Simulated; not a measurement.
# Charge state +1 of Al_i (8-fold void) in Al2O3 (R-3c), part 2 of 2

Wanted: the geometry of Al_i (8-fold void) at charge +1 in Al2O3 (R-3c), and the states that it brings. We take a cell of 80 host atoms with 1 Al put in.

Plane-wave PAW DFT, PBEsol; relaxation and single points of a defect supercell at fixed charge in a uniform background.

So far: Set-up; Geometry, PBEsol.

### 3. Levels and charges at this geometry

Level of this step: plane-wave PAW DFT, PBEsol; single point of a charged defect supercell on the structure relaxed with PBEsol.

The relaxed structure is kept and the sampling changed to a 2×2×2 shifted mesh. This run also reports how far each state near the gap is spread.

The sampling is now a 2×2×2 shifted mesh.

The input, qp1.point/input.yaml:

```yaml
crystal:
  checkpoint: "../qp1.relax.run"
  host: checkpoint
total_charge: 1
basis:
  ecutwfc: 420
  xc_grid: 2
hamiltonian:
  xc: pbesol
kpoints:
  mp_grid: { grid: [2, 2, 2], shift: [0.5, 0.5, 0.5] }
scf:
  occupations: { method: fermi_dirac, width: 0.01 }
  max_iter: 60
output:
  forces: true
  eigenvalues: true
  charged_corrections:
    epsilon: [3.3, 3.3, 3.26]
    static_epsilon: [9.72, 9.72, 11.81]
    defect_position: [0.494839, 0.495925, 0.009237]
  eigenstates: { localisation: true }
  populations: true
  band_densities: [{ bands: [v1, v1] }, { bands: [c1, c1] }]
  write_density: true
  write_potential: true
  volumetric_format: npy
checkpoint:
  read: "../qp1.relax.run"
  write: "../qp1.point.run"
  compress: false
  write_wavefunctions: false
  write_every: 100000
```

Command:

```
$ dft run input.yaml --threads 4 --pin off --max-ram 6594MiB --backend cpu --events-out ev --progress --plain --runs-dir out
```

Numbers of over 12 decimals in the logs are rounded to 6 here.

The program printed:

```text
[...]
crystal.checkpoint: the structure is that of <dir>, a `relax` run, at its step 6: its result, under pbesol at a charge of 1 e; 81 atoms read, 0 with a starting moment; crystal.structure_sha256 for this input is
[...]
Crystal: 81 atoms, lattice volume = 684.980 Å³
Basis set: ecut = 420 eV, 13367 PW (Γ), exchange–correlation on 144×144×144 points (8 copies of the dense FFT grid, shifted against one another)
Bands: 274, of which v1, the nominal top of the filled ones, is band 193 counted from 1 (192 counted from 0)
Symmetry: 1 space group operations
[...]
k-points: 4 of 8 (time reversal used)
[...]
SCF iter   7: F=-44357.041306 eV  HF=-44357.041306 eV  |F-HF|=8.95e-10  |Δ(HF+E_count)|=   5.38e-8  Δρ=1.40e-6  dr2=1.17e-8  ethr=2.59e-11  ⟨swp⟩=6.8  Hψ=5872  notcnv=0
SCF 1 converged in 7 iterations: F = -44357.041306 eV  dr2 = 1.17e-8
[...]
SCF converged after 7 iterations
Free energy (F): -44357.041306 eV
[...]
Internal energy: -44357.041306 eV  (E = F + TS)
E sigma→0 (E₀):  -44357.041306 eV
Fermi energy:    15.045313 eV
[...]
--- Forces (eV/Å), atoms counted from 1 ---
  atom   1  Al     0.01163213     0.09457021     0.02554262
  atom   2  Al    -0.00378606     0.06012768    -0.04322252
  [... 7 atoms left out ...]
  atom  10  O     -0.12944192    -0.12249517    -0.04586535
  [... 1 atom left out ...]
  atom  12  Al    -0.00231459    -0.00219045     0.03406588
  [... 15 atoms left out ...]
  atom  28  O     -0.17129899     0.04931679     0.04543724
  [... 7 atoms left out ...]
  atom  36  O     -0.04347614     0.17375295    -0.04605560
  [... 10 atoms left out ...]
  atom  47  O      0.04279603    -0.17401585     0.04514235
  [... 11 atoms left out ...]
  atom  59  O      0.17316377    -0.04844379    -0.04536467
  [... 3 atoms left out ...]
  atom  63  Al    -0.00005866    -0.00100983    -0.03362822
  [... 11 atoms left out ...]
  atom  75  O      0.12926674     0.12592787     0.04628442
  [... 5 atoms left out ...]
  atom  81  Al     0.00173639    -0.00002560    -0.00054908
  max |Σ_I F_I| component: 1.23e-7 eV/Å
[...]
F Makov-Payne    = n/a  (the rows are of the electrons' constant alone; dft place-levels tells what screens the charge)
[...]
--- Band table (eV) ---
[...]
[... further k-points left out ...]
--- Löwdin populations: 81 sites ---
  site symbol       q [e]
     0     Al      1.7489
     1     Al      1.7403
  [... 7 atoms left out ...]
     9      O      6.7506
  [... 1 atom left out ...]
    11     Al      1.7721
  [... 15 atoms left out ...]
    27      O      6.7506
  [... 7 atoms left out ...]
    35      O      6.7506
  [... 10 atoms left out ...]
    46      O      6.7506
  [... 11 atoms left out ...]
    58      O      6.7506
  [... 3 atoms left out ...]
    62     Al      1.7721
  [... 11 atoms left out ...]
    74      O      6.7506
  [... 5 atoms left out ...]
    80     Al      1.7889
  spilling = 0.008149 (of n_electrons = 386.000000)
--- Band densities, each state counted as filled ---
  window                                       electrons  max residual (eV)  cut levels
  bands: [v1, v1]                               2.000000             1.7e-9           0
  bands: [c1, c1]                               2.000000             1.6e-4           0
```

Run time: 79 s. Hardware: 4 threads of Arm Neoverse V2, shared host; peak memory 3.5 GiB; 5.1 min of CPU time.

Under PBEsol at a 2×2×2 shifted mesh the largest force component on this structure is 0.17 eV/Å, so it isn't at rest in these settings.

States next to the filling edge at the first k-point, on the run's own zero (eigenstates.tsv). The participation number counts the atoms that a state is spread over, of 81; bands count from 0.

```tsv
spin	band	energy (eV)	occupation	participation	largest share on	share
both	187	7.483	2.00	34.0	O5	0.07
both	188	7.543	2.00	26.0	O7	0.10
both	189	7.543	2.00	26.0	O30	0.10
both	190	7.678	2.00	41.0	O38	0.04
both	191	7.678	2.00	41.0	O30	0.05
both	192	13.903	2.00	78.3	O10	0.02
both	193	15.366	0.00	77.4	O10	0.02
both	194	16.120	0.00	51.1	Al12	0.04
both	195	16.524	0.00	63.7	Al12	0.02
both	196	16.583	0.00	51.9	O59	0.05
both	197	16.583	0.00	51.9	O47	0.05
```

Under PBEsol at the first k-point of a 2×2×2 shifted mesh, the highest filled state is spread over 78 of 81 atoms, and the lowest empty one, 1.46 eV above it, is spread over 77 of 81 atoms.

Valence electrons by atom (Löwdin), nearest atoms first, with the excess over far atoms of the same element, which can also hold differences between inequivalent host sites (the log counts sites from 0):

```tsv
atom	distance from the centre (Å)	electrons	excess
Al81	0.08	1.789	0.046
O10	1.81	6.751	-0.030
O47	1.82	6.751	-0.030
O28	1.87	6.751	-0.030
O59	1.88	6.751	-0.030
O36	1.92	6.751	-0.030
O75	1.93	6.751	-0.030
Al12	2.33	1.772	0.030
```

Smooth density of the highest filled band in the ac plane at fractional y = 0.496, through the centre, with atoms of O and Al within 0.45 Å of it.

Ten steps, logarithmic in the rise over the least value, from '_' (0.03 × 1e-2 Å⁻³) to '@' (4.15 × 1e-2 Å⁻³), each cell a mean:
```
==----....--::--++++****##**++======::====--==++++========
==----..--####**--++**######**++====::##@@##====++++======
------::..**%%@@**::++******++++++++--++@@@@**::++++==----
::::----::::++##**..--++++++==----====--==**++::==++++==::
::::::------::::::__::==++++==--::--==++==--::::--==++==--
--::::::----------::----====++==------======++++======----
::----::..__..::--------::::==++++==--....::--==++==--::::
::::----....++++--::----::..::==++++==..++##**----==--::..
::::----::..**####--..::::::::--====++--++%%@@##::------::
====------::--##%%**....--------========::++%%%%==..------
============::--++++....------============::--++--..--====
============----::::::----==========----------------======
======--..::::::--==============----....::::::======++++++
====--::..++**++::============----::..--****==::--========
--------..++%%%%**::======----------::..**####--::--------
::::--==--::**%%##----++++==--::::::--::::++**==__::----::
::::--==++==--====::::==++++==--::::------::::::__..------
------==++++++==--::::--====++====------------::::::::::--
::--==============++==--::::--==++==--......::------::....
..--==++==::::==----====--..::==++++==..--**++::::----::..
::::--++++--==%%%%**--======--==++++++----%%@@##--::::::::
------==++++--##@@@@++--==++++********++--**@@%%**..::----
========++++==--##%%**::====++**####****++--==**++....----
======----==++==----::==++++==++****++========--::::----==
```
Columns run along a (10.3 Å), rows up along c (10.3 Å). Atoms in or near the plane, at fractional coordinates: O at (0.30, 0.12), O at (0.27, 0.62), O at (0.23, 0.37), O at (0.21, 0.88), O at (0.79, 0.12), O at (0.78, 0.63), O at (0.73, 0.38), O at (0.70, 0.88), Al at (0.50, 0.00).

Smooth density of the lowest empty band in the ac plane at fractional y = 0.496, through the centre, with atoms of O and Al within 0.45 Å of it.

Values in units of 1e-2 Å⁻³, 13 rows by 16 columns, each cell a mean:
```
0.2 0.1 0.1 0.4 0.2 0.4 1.0 1.1 0.3 0.2 0.4 1.0 0.2 0.3 0.2 0.3
0.2 0.1 0.2 1.4 0.7 0.1 0.5 0.6 0.4 0.3 0.2 2.1 1.0 0.3 0.3 0.2
0.1 0.1 0.1 0.1 0.1 0.1 0.2 0.2 0.1 0.1 0.2 0.2 0.2 0.3 0.4 0.2
0.1 0.1 0.1 0.1 0.1 0.1 0.1 0.1 0.2 0.2 0.1 0.1 0.2 0.4 0.3 0.2
0.2 0.2 0.1 0.6 1.1 0.1 0.1 0.1 0.1 0.2 0.2 0.7 2.5 0.4 0.3 0.2
0.5 0.5 0.3 0.2 0.7 0.2 0.1 0.1 0.2 0.3 0.2 0.2 1.0 0.5 0.2 0.4
0.5 0.4 0.2 0.1 0.1 0.1 0.2 0.2 0.2 0.2 0.1 0.1 0.1 0.2 0.4 0.6
0.4 0.3 0.2 1.8 0.6 0.2 0.2 0.2 0.2 0.1 0.1 0.8 0.6 0.1 0.3 0.5
0.2 0.3 0.3 0.9 1.1 0.1 0.3 0.2 0.1 0.1 0.1 0.3 0.5 0.1 0.1 0.2
0.2 0.3 0.5 0.4 0.2 0.1 0.2 0.2 0.2 0.1 0.1 0.1 0.1 0.1 0.1 0.1
0.1 0.3 0.3 0.2 0.5 0.2 0.2 0.1 0.2 0.3 0.1 0.2 0.5 0.1 0.1 0.1
0.2 0.2 0.3 0.3 2.9 1.3 0.2 0.3 0.6 0.7 0.3 0.2 1.8 0.7 0.1 0.1
0.2 0.2 0.2 0.2 0.3 0.4 0.3 0.3 0.5 0.9 0.5 0.2 0.2 0.2 0.1 0.2
```
Columns run along a (10.3 Å), rows up along c (10.3 Å). Atoms in or near the plane, at fractional coordinates: O at (0.30, 0.12), O at (0.27, 0.62), O at (0.23, 0.37), O at (0.21, 0.88), O at (0.79, 0.12), O at (0.78, 0.63), O at (0.73, 0.38), O at (0.70, 0.88), Al at (0.50, 0.00).

Valence density in the ac plane at fractional y = 0.496, through the centre, with atoms of O and Al within 0.45 Å of it. It is the smooth field of the valence electrons, not physical close to the nuclei.

Ten steps, logarithmic in the rise over the least value, from '0' (0.0 e/Å³) to '9' (5.7 e/Å³), each cell a mean:
```
00135654333332102456653333221
10136887532333322357986421222
32125899742234433246998532233
43213689853234443224677632234
43211356653223443212345432223
33222233332223332222233222233
33223454321233332223554311234
43224677631124443234787531234
44323689963113443224799852123
23222479985211233223589974111
11222346876310012222356774200
00133333454310001234333454210
00135654333221000245654332211
10125887532122210136887531122
32124799853223331125899742233
43212589864223443113688753234
43311246653223333211356643223
33221223332222333222233332223
33222344321233432223454321234
44322467642234543224678631234
44322479974323454324689963123
23322368997432344322479985211
12222236787531133332346875310
00234333455431012344333454310
```
Columns run along a (10.3 Å), rows up along c (10.3 Å). Atoms in or near the plane, at fractional coordinates: O at (0.30, 0.12), O at (0.27, 0.62), O at (0.23, 0.37), O at (0.21, 0.88), O at (0.79, 0.12), O at (0.78, 0.63), O at (0.73, 0.38), O at (0.70, 0.88), Al at (0.50, 0.00).

From the caveats of place-levels on the PBEsol run of this state at a 2×2×2 shifted mesh, each cut to its opening words:

- charge +1: how wide its charge is, is not read beside other atoms or cores, and a band state would take no correction
- charge +1: a band-filling correction moves a carrier to the host's band edge, which changes its energy by -0.156 eV
- charge +1: its displacements don't fall off away from the defect: farther atoms stand 0.03 Å off the host's places

### 4. Outcome

```
charge                                                                 : +1
total moment                                                           : none, the run has no spin polarisation
energy gained in the first finished relaxation of this state as set up : 6.84 eV, from the start as set up
largest displacement from the places given at the start                : 0.40 Å
neighbours of Al81                                                     : O 1.87, O 1.87, O 1.87, O 1.87, O 1.87, O 1.87 Å
highest filled state at the first k-point                              : spread over 78 of 81 atoms
lowest empty state at the first k-point                                : 1.46 eV above it, spread over 77 of 81 atoms
```

At charge +1 the cell relaxes by 6.84 eV from its start (a figure that depends in part on that start) in its first finished relaxation; after the last one (PBEsol) atoms stand up to 0.40 Å from the places given at the start; at the first k-point the highest filled state is spread over 78 of 81 atoms and the lowest empty one lies 1.46 eV above it. place-levels (PBEsol) holds charge +1 at 0 μB, and puts (+2/+1) at 6.04 eV (with band filling) (no change of the lowest state) and (+1/0) at 5.51 eV (with band filling) (no change of the lowest state) above the valence top, with a gap of 6.03 eV. The energy fell by 6.835 eV from the randomly displaced start; against the sites as typed, Al12 ends farthest off, by 0.40 Å, once the mean shift is taken out. Under PBEsol at a 2×2×2 shifted mesh, the place-levels run that reads this state adds a band-filling term of -0.16 eV, which it does where it finds carriers beyond a band edge of the host. What this leaves open: PBEsol makes the gap too small and tends to spread out bound carriers; force components of up to 0.17 eV/Å remain in a run at the final settings.

[Logs are printed without paths, hosts, clocks, repeated set-up lines and the standing remarks that a program may print on its own settings, such as how far it seeks lower states.]

[Hosts, paths, dates, database ids (printed as entryN), source tags and the programs' standing remarks are cut or masked in the printed files.]

[A defect's name tells the site on which it was built; relaxed atoms can leave that site.]

[For some hosts the program warned that the k-mesh of the response run may be too coarse for force constants and the static dielectric constant; such warnings are not shown here.]
